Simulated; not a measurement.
# GaAs (F-43m): energy less the reference against strain, fitted and tested on a withheld row

System: GaAs (F-43m), 1 Ga and 1 As in the cell. From the study “GaAs (F-43m) under uniaxial strain along [001]”.

Method: DFT PBE, scalar-relativistic, plane waves, PAW; PAW set soft_1. Settings shared by all rows: cutoff 420 eV, 12×12×12 k-mesh, Gaussian occupations, smearing width 0.02 eV. At strain (%) 2, 3 and 4 the gap on the mesh is under 0.05 eV, where mesh and smearing no longer suit, so these members are left out. Only the zone centre was solved, so an instability at another wavevector cannot show here.

Stress is positive in compression; energies are extrapolated to zero smearing, and E0 is that at rest; members with a gap under 0.05 eV are left out; the edges not held and the atoms are relaxed in each cell; all runs use 12×12×12 k points and Gaussian smearing of 0.02 eV.

The table, with one value held back:

```
strain (%)  energy less the reference (meV/atom)
        -4                                 8.648
        -3                                     ?
        -2                                 2.195
        -1                                 0.554
         0                                 0.000
         1                                 0.559
```

**Question.** Fit the rows given and predict the energy less the reference at strain = -3 %.

**Law.** Counted from rest, the energy starts with the square of the strain, and a cubic term holds the first anharmonic part. In symbols, E = c2 x² + c3 x³, x in %, with energy less the reference in meV/atom.

**Fit.** Least squares on 4 rows gives c2 = 0.5567 and c3 = 0.0040479.

| strain (%) | computed | fit | computed − fit |
| --- | --- | --- | --- |
| -4 | 8.648 | 8.6481 | -0.0001 |
| -2 | 2.195 | 2.1944 | 0.0006 |
| -1 | 0.554 | 0.5527 | 0.0013 |
| 1 | 0.559 | 0.5607 | -0.0017 |

The cubic term is positive, so stretching costs more than compression of the same size.

**Prediction.** At strain = -3 % the law predicts 4.9010 meV/atom. The computed value is 4.902 meV/atom, 0.0010 above the prediction. The row lies between fitted rows, so this is an interpolation. The miss is about equal to the rms residual of the fit, 0.0011.

Wall times in the study that this comes from, which may hold more runs than are used here (PBE, GaAs, 2 atoms, k-mesh 12×12×12, cutoff 420 eV), all on 4 threads of Arm Neoverse V2, shared host:

| run | runs | wall time |
| --- | --- | --- |
| cell relaxation | 7 | 3.1 to 13 s each |
| DFPT phonons | 6 | 11 to 30 s each |

[Logs are printed without paths, hosts, clocks, repeated set-up lines and the standing remarks that a program may print on its own settings, such as how far it seeks lower states.]

[Hosts, paths, dates, database ids (printed as entryN), source tags and the programs' standing remarks are cut or masked in the printed files.]
